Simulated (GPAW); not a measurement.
Some values are withheld and marked by numbers in brackets.

```
! title: Bands by layer and vacuum level of bilayer P
! method: DFT, PBEsol, PAW datasets of GPAW, plane waves, scalar-relativistic
! program: GPAW 26.7.0
! settings of one run: cutoff 420 eV, 6×8×1 k-mesh, Fermi-Dirac occupations, smearing width 0.02 eV, gpaw pw, DOS method Gaussian, spectral half width 0.05 eV, supercell matrix ([1, 0, 0], [0, 1, 0], [0, 0, 1]), primitive lattice ([4.3793, 0.0, 0.0], [0.0, 3.3164, 0.0], [0.0, 0.0, 22.372768]) Å, weights of the smooth orbitals' Fourier coefficients, renormalised
! cost: 2 runs, 83 s in all on 4 MPI ranks of Intel Xeon Platinum 8488C (Sapphire Rapids), shared host (the runs of this entry)
! notes: The affinity uses the Kohn–Sham gap, which is too small, so the true affinity is lower and the true ionisation potential usually higher.
! ionisation potential: [1]
! electron affinity (Kohn–Sham): 4.34 eV
CELL_PARAMETERS angstrom
4.37930 0.00000 0.00000
0.00000 3.31640 0.00000
0.00000 0.00000 22.37277
ATOMIC_POSITIONS crystal
P 0.41938 0.50000 0.66476
P 0.08062 0.00000 0.66476
P 0.92021 0.00000 0.56942
P 0.57979 0.50000 0.56942
P 0.42021 0.00000 0.43058
P 0.07979 0.50000 0.43058
P 0.91938 0.50000 0.33524
P 0.58062 0.00000 0.33524
```

**Question.** What are the withheld values?

[1] ionisation potential (P): 4.54 eV. The valence top of bilayer P lies 4.54 eV below the vacuum and the lowest empty level 4.34 eV.

[Logs are printed without paths, hosts, clocks, repeated set-up lines and the standing remarks that a program may print on its own settings, such as how far it seeks lower states.]

[Hosts, paths, dates, database ids (printed as entryN), source tags and the programs' standing remarks are cut or masked in the printed files.]

[Maps of the electrostatic potential energy from the unnamed code leave out the sawtooth potential of an applied field or a dipole correction, so their vacuum need not be flat; work functions include it.]
